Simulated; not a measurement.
**Cu_i (void) (+1) in a 54-atom cell of CaO (Fm-3m)**

Wanted: the geometry of Cu_i (void) at charge +1 in CaO (Fm-3m), and the states that it brings. We take a cell of 54 host atoms with 1 Cu put in.

Calculated with an electronic-structure code; plane-wave PAW DFT, r2SCAN; relaxation and single points of a defect supercell at fixed charge in a uniform background.

## Step 1: The starting structure

The cell holds 55 atoms: 27 Ca, 27 O and 1 Cu. Cell: a = 10.173 Å, b = 10.173 Å, c = 10.173 Å, α = 60.0°, β = 60.0°, γ = 60.0°. It derives from CaO (space group Fm-3m). Nearest the centre at fractional (0.083, 0.750, 0.750): Cu55 at 0.00 Å, O54 at 2.08 Å, Ca17 at 2.08 Å, Ca5 at 2.08 Å, O16 at 2.08 Å, O12 at 2.08 Å, Ca13 at 2.08 Å, Ca35 at 2.08 Å. The cell carries charge +1.

Structure file:

```xyz
55
Lattice="0.0000 7.1931 7.1931 7.1931 0.0000 7.1931 7.1931 7.1931 0.0000" Properties=species:S:1:pos:R:3 pbc="T T T"
Ca    0.0000    0.0000    0.0000
O     2.3977    2.3977    2.3977
Ca    2.3977    2.3977    0.0000
O     4.7954    4.7954    2.3977
Ca    4.7954    4.7954    0.0000
O     7.1931    7.1931    2.3977
Ca    2.3977    0.0000    2.3977
O     4.7954    2.3977    4.7954
Ca    4.7954    2.3977    2.3977
O     7.1931    4.7954    4.7954
Ca    7.1931    4.7954    2.3977
O     9.5908    7.1931    4.7954
Ca    4.7954    0.0000    4.7954
O     7.1931    2.3977    7.1931
Ca    7.1931    2.3977    4.7954
O     9.5908    4.7954    7.1931
Ca    9.5908    4.7954    4.7954
O    11.9885    7.1931    7.1931
Ca    0.0000    2.3977    2.3977
O     2.3977    4.7954    4.7954
Ca    2.3977    4.7954    2.3977
O     4.7954    7.1931    4.7954
Ca    4.7954    7.1931    2.3977
O     7.1931    9.5908    4.7954
Ca    2.3977    2.3977    4.7954
O     4.7954    4.7954    7.1931
Ca    4.7954    4.7954    4.7954
O     7.1931    7.1931    7.1931
Ca    7.1931    7.1931    4.7954
O     9.5908    9.5908    7.1931
Ca    4.7954    2.3977    7.1931
O     7.1931    4.7954    9.5908
Ca    7.1931    4.7954    7.1931
O     9.5908    7.1931    9.5908
Ca    9.5908    7.1931    7.1931
O    11.9885    9.5908    9.5908
Ca    0.0000    4.7954    4.7954
O     2.3977    7.1931    7.1931
Ca    2.3977    7.1931    4.7954
O     4.7954    9.5908    7.1931
Ca    4.7954    9.5908    4.7954
O     7.1931   11.9885    7.1931
Ca    2.3977    4.7954    7.1931
O     4.7954    7.1931    9.5908
Ca    4.7954    7.1931    7.1931
O     7.1931    9.5908    9.5908
Ca    7.1931    9.5908    7.1931
O     9.5908   11.9885    9.5908
Ca    4.7954    4.7954    9.5908
O     7.1931    7.1931   11.9885
Ca    7.1931    7.1931    9.5908
O     9.5908    9.5908   11.9885
Ca    9.5908    9.5908    9.5908
O    11.9885   11.9885   11.9885
Cu   10.7896    5.9942    5.9942
```

The host's dielectric constants go in as inputs: 3.85 for the electrons alone, 16.67 with the ions, computed on the host (DFPT, PBEsol, on the r2SCAN cell), and a cell off the functional's own equilibrium shifts the ionic part.

The cell's shortest repeat is 10.2 Å.

## Step 2: Relaxation, r2SCAN

Each atom starts 0.05 Å or so off its site in a random direction: a symmetric start keeps its symmetry, and would miss off-centre moves and Jahn–Teller distortions. Forces are taken at one point at (¼, ¼, ¼). The cell holds 1 electron fewer than the neutral one, with a uniform background that keeps it neutral on the whole.

File qp1.relax/input.yaml:

```yaml
crystal:
  lattice:
    - [0.0, 2.39769239, 2.39769239]
    - [2.39769239, 0.0, 2.39769239]
    - [2.39769239, 2.39769239, 0.0]
  atoms:
    - { symbol: Ca, position: [0.0, 0.0, 0.0] }
    - { symbol: O, position: [0.5, 0.5, 0.5] }
  supercell: [3, 3, 3]
  defects: [{ interstitial: { symbol: Cu, position: [0.083333, 0.75, 0.75] } }]
total_charge: 1
basis:
  ecutwfc: 500
  xc_grid: 2
hamiltonian:
  xc: r2scan
  pseudopotentials: { kind: paw, paw: { folder: soft_1 } }
kpoints:
  mp_grid: { grid: [1, 1, 1], shift: [0.25, 0.25, 0.25] }
scf:
  occupations: { method: fixed }
  max_iter: 80
output:
  forces: true
  charged_corrections: { epsilon: 3.85, static_epsilon: 16.67 }
relax:
  f_tol: 0.02
  max_steps: 80
  random_displacement: { amplitude: 0.05, seed: 771 }
checkpoint:
  write: "../qp1.relax.run"
  compress: false
  write_wavefunctions: true
  write_every: 100000
```

On the command line:

```sh
> dft run input.yaml --threads 4 --pin off --max-ram 15073MiB --backend cpu --events-out ev --progress --plain --runs-dir out
```

Numbers of over 12 decimals in the logs are rounded to 6 here.

Log:

```text
[... repeated set-up lines and file paths are left out, and long positions are rounded to six places ...]
Engine: dft, x86_64-unknown-linux-gnu
Pseudopotentials: kind: paw
Pseudopotential: Ca, paw, valence charge 10, recommended cutoff 500 eV (meta_gga), soft_1/Ca.paw
Pseudopotential: O, paw, valence charge 6, recommended cutoff 500 eV (meta_gga), soft_1/O.paw
Pseudopotential: Cu, paw, valence charge 19, recommended cutoff 500 eV (meta_gga), soft_1/Cu.paw
Functional definition: r2SCAN
  parameter k0 = 0.174
  parameter k1 = 0.065
  parameter a1 = 4.9479
  exchange = r2scan_x(k0 = k0, k1 = k1, a1 = a1)
  correlation = r2scan_c
Crystal: 55 atoms, lattice volume = 744.345 Å³
Basis set: ecut = 500 eV, 18883 PW (Γ), exchange–correlation on 150×150×150 points (8 copies of the dense FFT grid, shifted against one another)
Bands: 280, of which v1, the nominal top of the filled ones, is band 225 counted from 1 (224 counted from 0)
Symmetry: 1 space group operations
k-points: 1
Non-local potential: Ca, projectors of the file, l = 0: 3, l = 1: 2, l = 2: 2
Non-local potential: O, projectors of the file, l = 0: 2, l = 1: 2, l = 2: 1
Non-local potential: Cu, projectors of the file, l = 0: 3, l = 1: 2, l = 2: 3, l = 3: 1
PAW form: soft (Blöchl's): semilocal exchange-correlation on the pseudo side does not see the compensation charge
PAW frozen core: Ca, regenerated for the run's functional (the file was generated under x = pbe(κ = 0.804, μ = 0.219515), c = pbe(β = 0.066725))
PAW frozen core: O, regenerated for the run's functional (the file was generated under x = pbe(κ = 0.804, μ = 0.219515), c = pbe(β = 0.066725))
PAW frozen core: Cu, regenerated for the run's functional (the file was generated under x = pbe(κ = 0.804, μ = 0.219515), c = pbe(β = 0.066725))
PAW one-centre angular grid: Ca, 302 points (default); XC on 160 Gauss nodes
PAW one-centre angular grid: O, 302 points (default); XC on 160 Gauss nodes
PAW one-centre angular grid: Cu, 590 points (default); XC on 160 Gauss nodes
Initial density: superposition of atomic densities (chi_scale 0.1, normalization cell, long waves kept (reshape's long-wave potential 0.10 eV rms))
Initial wavefunctions: pseudopotential atomic-orbital guess
Functional: x = r2scan, c = r2scan; τ floored in thin density (d = 2e-4 eV/Å³)
SCF iter   1: F=—  HF=-71277.868967 eV  |F-HF|=—  |Δ(HF+E_count)|=         —  Δρ=8.83e-2  dr2=5.15e1  dr2_τ=1.29e0  ethr=3.10e-3  ⟨swp⟩=5.0  Hψ=869  notcnv=0  defer=53
preconditioner: auto → Resta (q_TF=auto, 2.509 Å⁻¹)  ε∞=3.2  [insulator: Δε(μ)=2.706 eV  Ē_g=18.018 eV  n_scr=180 (ndim 8)  ℏωp=26.8 eV  f_vac=0.000  ε∞_Penn≈3.2]
SCF iter   2: F=—  HF=-71272.423425 eV  |F-HF|=—  |Δ(HF+E_count)|=    5.45e0  Δρ=3.70e-2  dr2=1.11e1  dr2_τ=1.59e0  ethr=3.10e-3  ⟨swp⟩=3.0  Hψ=528  notcnv=0  defer=52
SCF iter   3: F=—  HF=-71272.094723 eV  |F-HF|=—  |Δ(HF+E_count)|=   3.29e-1  Δρ=1.93e-2  dr2=2.71e0  dr2_τ=1.79e-1  ethr=2.48e-3  ⟨swp⟩=2.0  Hψ=414  notcnv=0  defer=52
SCF iter   4: F=—  HF=-71273.476382 eV  |F-HF|=—  |Δ(HF+E_count)|=    1.38e0  Δρ=2.14e-2  dr2=2.06e0  dr2_τ=5.32e-2  ethr=6.01e-4  ⟨swp⟩=5.0  Hψ=552  notcnv=0  defer=53
SCF iter   5: F=—  HF=-71272.976444 eV  |F-HF|=—  |Δ(HF+E_count)|=   5.00e-1  Δρ=4.48e-3  dr2=9.67e-2  dr2_τ=7.69e-3  ethr=4.57e-4  ⟨swp⟩=3.0  Hψ=615  notcnv=0  defer=52
SCF iter   6: F=—  HF=-71272.998341 eV  |F-HF|=—  |Δ(HF+E_count)|=   2.19e-2  Δρ=1.32e-3  dr2=8.60e-3  dr2_τ=6.41e-4  ethr=2.15e-5  ⟨swp⟩=4.0  Hψ=530  notcnv=0  defer=53
SCF iter   7: F=—  HF=-71273.001757 eV  |F-HF|=—  |Δ(HF+E_count)|=   3.42e-3  Δρ=6.11e-4  dr2=1.74e-3  dr2_τ=1.04e-4  ethr=1.91e-6  ⟨swp⟩=2.0  Hψ=344  notcnv=0  defer=53
SCF iter   8: F=—  HF=-71273.002276 eV  |F-HF|=—  |Δ(HF+E_count)|=   5.19e-4  Δρ=2.72e-4  dr2=4.16e-4  dr2_τ=4.99e-5  ethr=3.86e-7  ⟨swp⟩=3.0  Hψ=457  notcnv=0  defer=53
SCF iter   9: F=—  HF=-71273.002210 eV  |F-HF|=—  |Δ(HF+E_count)|=   6.62e-5  Δρ=7.68e-5  dr2=2.60e-5  dr2_τ=1.14e-6  ethr=9.25e-8  ⟨swp⟩=2.0  Hψ=393  notcnv=0  defer=53
SCF iter  10: F=-71273.002210 eV  HF=-71273.002215 eV  |F-HF|=5.01e-6  |Δ(HF+E_count)|=   4.60e-6  Δρ=3.37e-5  dr2=5.86e-6  dr2_τ=4.04e-7  ethr=2.22e-9  ⟨swp⟩=4.0  Hψ=808  notcnv=0
SCF 1 converged in 10 iterations: F = -71273.002210 eV  dr2 = 5.86e-6
  greatest PAW one-centre occupation: 1.002 electrons in one spin orbital (limit 2), on the Cu atom at site 54 (counted from 0), in its partial waves of l = 0
relax step   1: F+E_penalty+E_count = -71273.00220981 eV  Δ(F+E_penalty+E_count) = +0.000e0 eV  max|allowed force component| = 4.272e0 eV/Å  Δτ_max = 0.0000 Å  (10 SCF iters, dr2 threshold 1.00e-5 eV, accepted)
[... the SCF cycles and remarks between the steps are left out from here to the last step ...]
relax step   2: F+E_penalty+E_count = -71276.37001460 eV  Δ(F+E_penalty+E_count) = -3.368e0 eV  max|allowed force component| = 1.062e0 eV/Å  Δτ_max = 0.1985 Å  (7 SCF iters, dr2 threshold 1.00e-4 eV, accepted)
relax step   3: F+E_penalty+E_count = -71276.83588948 eV  Δ(F+E_penalty+E_count) = -4.659e-1 eV  max|allowed force component| = 1.130e-1 eV/Å  Δτ_max = 0.1062 Å  (6 SCF iters, dr2 threshold 7.04e-5 eV, accepted)
relax step   4: F+E_penalty+E_count = -71276.84210305 eV  Δ(F+E_penalty+E_count) = -6.214e-3 eV  max|allowed force component| = 3.506e-2 eV/Å  Δτ_max = 0.0130 Å  (6 SCF iters, dr2 threshold 7.98e-7 eV, accepted)
SCF iter   1: F=—  HF=-71276.840689 eV  |F-HF|=—  |Δ(HF+E_count)|=         —  Δρ=2.53e-4  dr2=3.09e-4  dr2_τ=4.20e-3  ethr=9.20e-7  ⟨swp⟩=5.0  Hψ=619  notcnv=0  defer=52
SCF iter   2: F=—  HF=-71276.841262 eV  |F-HF|=—  |Δ(HF+E_count)|=   5.73e-4  Δρ=1.21e-4  dr2=5.74e-5  dr2_τ=8.06e-6  ethr=6.86e-8  ⟨swp⟩=2.0  Hψ=526  notcnv=0  defer=52
SCF iter   3: F=—  HF=-71276.842739 eV  |F-HF|=—  |Δ(HF+E_count)|=   1.48e-3  Δρ=1.00e-4  dr2=4.50e-5  dr2_τ=2.14e-6  ethr=1.28e-8  ⟨swp⟩=3.0  Hψ=461  notcnv=0  defer=49
SCF iter   4: F=—  HF=-71276.842732 eV  |F-HF|=—  |Δ(HF+E_count)|=   6.75e-6  Δρ=3.04e-5  dr2=3.82e-6  dr2_τ=4.70e-7  ethr=9.99e-9  ⟨swp⟩=2.0  Hψ=456  notcnv=0  defer=49
SCF iter   5: F=—  HF=-71276.842733 eV  |F-HF|=—  |Δ(HF+E_count)|=   7.77e-7  Δρ=1.05e-5  dr2=5.59e-7  dr2_τ=7.22e-8  ethr=8.49e-10  ⟨swp⟩=2.0  Hψ=456  notcnv=0  defer=49
SCF iter   6: F=-71276.842733 eV  HF=-71276.842733 eV  |F-HF|=3.83e-8  |Δ(HF+E_count)|=   1.81e-7  Δρ=3.55e-6  dr2=8.50e-8  dr2_τ=1.19e-8  ethr=2.22e-11  ⟨swp⟩=2.0  Hψ=962  notcnv=0
SCF 5 converged in 6 iterations: F = -71276.842733 eV  dr2 = 8.50e-8
relax step   5: F+E_penalty+E_count = -71276.84273290 eV  Δ(F+E_penalty+E_count) = -6.298e-4 eV  max|allowed force component| = 3.122e-3 eV/Å  Δτ_max = 0.0050 Å  (6 SCF iters, accepted)
NSCF: frozen V_eff on 1 k-points
the band table was solved once a step of the walk had ended and its energy, with any forces and stress, was formed, with the checks that follow a solve (1270 applications of the Hamiltonian). They found nothing against the state; [...]
iter 1 solved again at ethr=1.88e-11 eV; its pass at ethr=3.10e-3 eV (dr2=8.47e-8 eV) is discarded
SCF iter   1: F=—  HF=-71276.842733 eV  |F-HF|=—  |Δ(HF+E_count)|=         —  Δρ=3.55e-6  dr2=8.50e-8  dr2_τ=1.19e-8  ethr=1.88e-11  ⟨swp⟩=1.0  Hψ=777  notcnv=0
SCF iter   2: F=-71276.842733 eV  HF=-71276.842733 eV  |F-HF|=2.85e-9  |Δ(HF+E_count)|=   4.07e-9  Δρ=1.64e-6  dr2=1.78e-8  dr2_τ=2.12e-9  ethr=1.88e-11  ⟨swp⟩=4.0  Hψ=817  notcnv=0
SCF 6 converged in 2 iterations: F = -71276.842733 eV  dr2 = 1.78e-8
NSCF: frozen V_eff on 1 k-points
the band table was solved once a step of the walk had ended and its energy, with any forces and stress, was formed, with the checks that follow a solve (906 applications of the Hamiltonian). They found nothing against the state; [...]
SCF converged after 2 iterations
Free energy (F): -71276.842733 eV
Harris-Foulkes:  -71276.842733 eV  (|F-HF|=2.85e-9)
Internal energy: -71276.842733 eV  (E = F + TS)
E sigma→0 (E₀):  -71276.842733 eV
Fermi energy:    8.614747 eV
--- Per-component energies (eV) ---
  E_band       = -3429.799593
  E_kinetic    = 11785.307707
  E_local      = -30967.355033  (includes V_loc(G=0)·N_el)
  E_nonlocal   = 4731.600572
  E_hartree    = 11111.380392
  E_xc         = -5461.753261
  E_vxc        = -7778.525524  (∫ρ·V_xc dr)
  E_paw        = -29810.704361  (= ΣΔE_a)
  E_vpaw       = -3900.907763  (= ΣTr[D̂ρ^β])
  E_aug_tail   = 0.007515  (compensation charges beyond the density's cutoff)
  E_vtau       = 477.316730  (kinetic-family band-sum trace: ∫τ·v_τ [+ j·A + Jᵃ·Aᵃ] dr)
  E_ewald      = -32658.204777
  E_core_change = -7.121487  (= ΣΔE_core)
  E_smearing   = -0.000000  (= −TS)
  E_closure    = -0.000000  (closes the sum)
  E_deformation_potential = 19.672756  (in the stress; not in F)
  Σ components = -71276.842733   (vs F -71276.842733, Δ=0.00e0)
--- Forces (eV/Å), atoms counted from 1 ---
  atom   1  Ca    -0.00063391    -0.00078850     0.00146095
  atom   2  O     -0.00017242    -0.00063246     0.00097675
  [... 2 atoms left out ...]
  atom   5  Ca    -0.00268314     0.00163260    -0.00163043
  [... 6 atoms left out ...]
  atom  12  O      0.00274167    -0.00147591     0.00357600
  atom  13  Ca     0.00040690    -0.00040751     0.00052210
  [... 2 atoms left out ...]
  atom  16  O     -0.00132698     0.00262202    -0.00104295
  atom  17  Ca     0.00096360     0.00098809    -0.00033571
  atom  18  O     -0.00302703     0.00062914    -0.00199380
  [... 16 atoms left out ...]
  atom  35  Ca     0.00164125    -0.00020846     0.00055135
  [... 12 atoms left out ...]
  atom  48  O     -0.00059393     0.00012945    -0.00039146
  [... 5 atoms left out ...]
  atom  54  O     -0.00149902     0.00294586     0.00034689
  atom  55  Cu     0.00199393    -0.00262106     0.00203428
  max |Σ_I F_I| component: 2.53e-2 eV/Å
--- Charged-cell corrections in eV (Makov–Payne, q = +1.000 e, ε = 16.670) ---
  F (periodic)     = -71276.842733  (uncorrected; the corrections below are reported, never added to it)
  E_corr1          = +0.137647  (monopole, q²α_M/2εL)
  F Makov-Payne    = -71276.705086  (F + E_corr1; no measured alignment; for a localised charge, not one spread in a band: unchecked)
  no potential alignment in this run, which stands beside a crystal: run the host's input off dft write-host-input, and read the two finished runs by dft place-levels (neither reads a slab, a wire or a sheet, whose cell leaves a vacuum)
--- Band table (eV) ---
  k-point 0: bands = ["-105.8675", "-61.7595", "-61.7594", "-61.7584", [... 272 left out ...] "16.0689", "16.1434", "16.1437", "16.2106"]
--- Relaxed structure (5 steps of the walk, 5 accepted, 0 SCFs on fresh bases) ---
  F+E_penalty+E_count = -71276.84273290 eV   max|allowed force component| = 3.122e-3 eV/Å
  atoms:
    - { symbol: Ca, position: [-0.000237, 0.000588, 0.000446] }
    - { symbol: O, position: [0.166539, 0.167081, 0.166967] }
    [... 2 atoms left out ...]
    - { symbol: Ca, position: [-0.011407, 0.034873, 0.654985] }
    [... 6 atoms left out ...]
    - { symbol: O, position: [0.165788, 0.503129, 0.832158] }
    - { symbol: Ca, position: [-0.011425, 0.655110, 0.034787] }
    [... 2 atoms left out ...]
    - { symbol: O, position: [0.165712, 0.832352, 0.503091] }
    - { symbol: Ca, position: [-0.011258, 0.655294, 0.655080] }
    - { symbol: O, position: [0.165922, 0.832564, 0.832320] }
    [... 16 atoms left out ...]
    - { symbol: Ca, position: [0.368448, 0.655085, 0.654925] }
    [... 12 atoms left out ...]
    - { symbol: O, position: [0.831678, 0.498213, 0.833732] }
    [... 5 atoms left out ...]
    - { symbol: O, position: [0.836720, 0.832340, 0.832090] }
    - { symbol: Cu, position: [0.083854, 0.750139, 0.750193] }
```

It took 97 s on 4 threads of Intel Xeon Platinum 8259CL at 2.50GHz (Skylake/Cascade Lake), shared host; peak memory 2.1 GiB; 6 min of CPU time.

Relaxation path:

```
step  energy less that of the first step (eV)  largest force component (eV/Å)
   1                                   0.0000                          4.2718
   2                                  -3.3678                          1.0615
   3                                  -3.8337                          0.1130
   4                                  -3.8399                          0.0351
   5                                  -3.8405                          0.0031
```

The atoms that moved most (Å, from the sites as typed, ahead of the random displacement, the mean shift of all atoms taken out):

```
atom      dx      dy      dz  length
Ca35  -0.168   0.167   0.167   0.290
Ca13   0.167   0.167  -0.168   0.290
 Ca5   0.167  -0.167   0.166   0.289
Ca17  -0.165  -0.165  -0.165   0.286
 O40   0.011  -0.028   0.011   0.032
 O44   0.011   0.011  -0.028   0.032
 O28  -0.028   0.011   0.011   0.032
 O52  -0.010  -0.027  -0.010   0.031
```

The largest force component ends at 0.0031 eV/Å, within the tolerance of 0.02 eV/Å. The energy fell by 3.84 eV, counted from the randomly displaced start.

Neighbours of Cu55 at the end:

```
atom  distance (Å)
 O18         2.048
 O12         2.052
 O16         2.052
 O54         2.053
Ca35         2.364
Ca13         2.364
 Ca5         2.365
Ca17         2.368
```

(Continued in part 2 of 2.)

[Logs are printed without paths, hosts, clocks, repeated set-up lines and the standing remarks that a program may print on its own settings, such as how far it seeks lower states.]

[Hosts, paths, dates, database ids (printed as entryN), source tags and the programs' standing remarks are cut or masked in the printed files.]

[A defect's name tells the site on which it was built; relaxed atoms can leave that site.]

[For some hosts the program warned that the k-mesh of the response run may be too coarse for force constants and the static dielectric constant; such warnings are not shown here.]
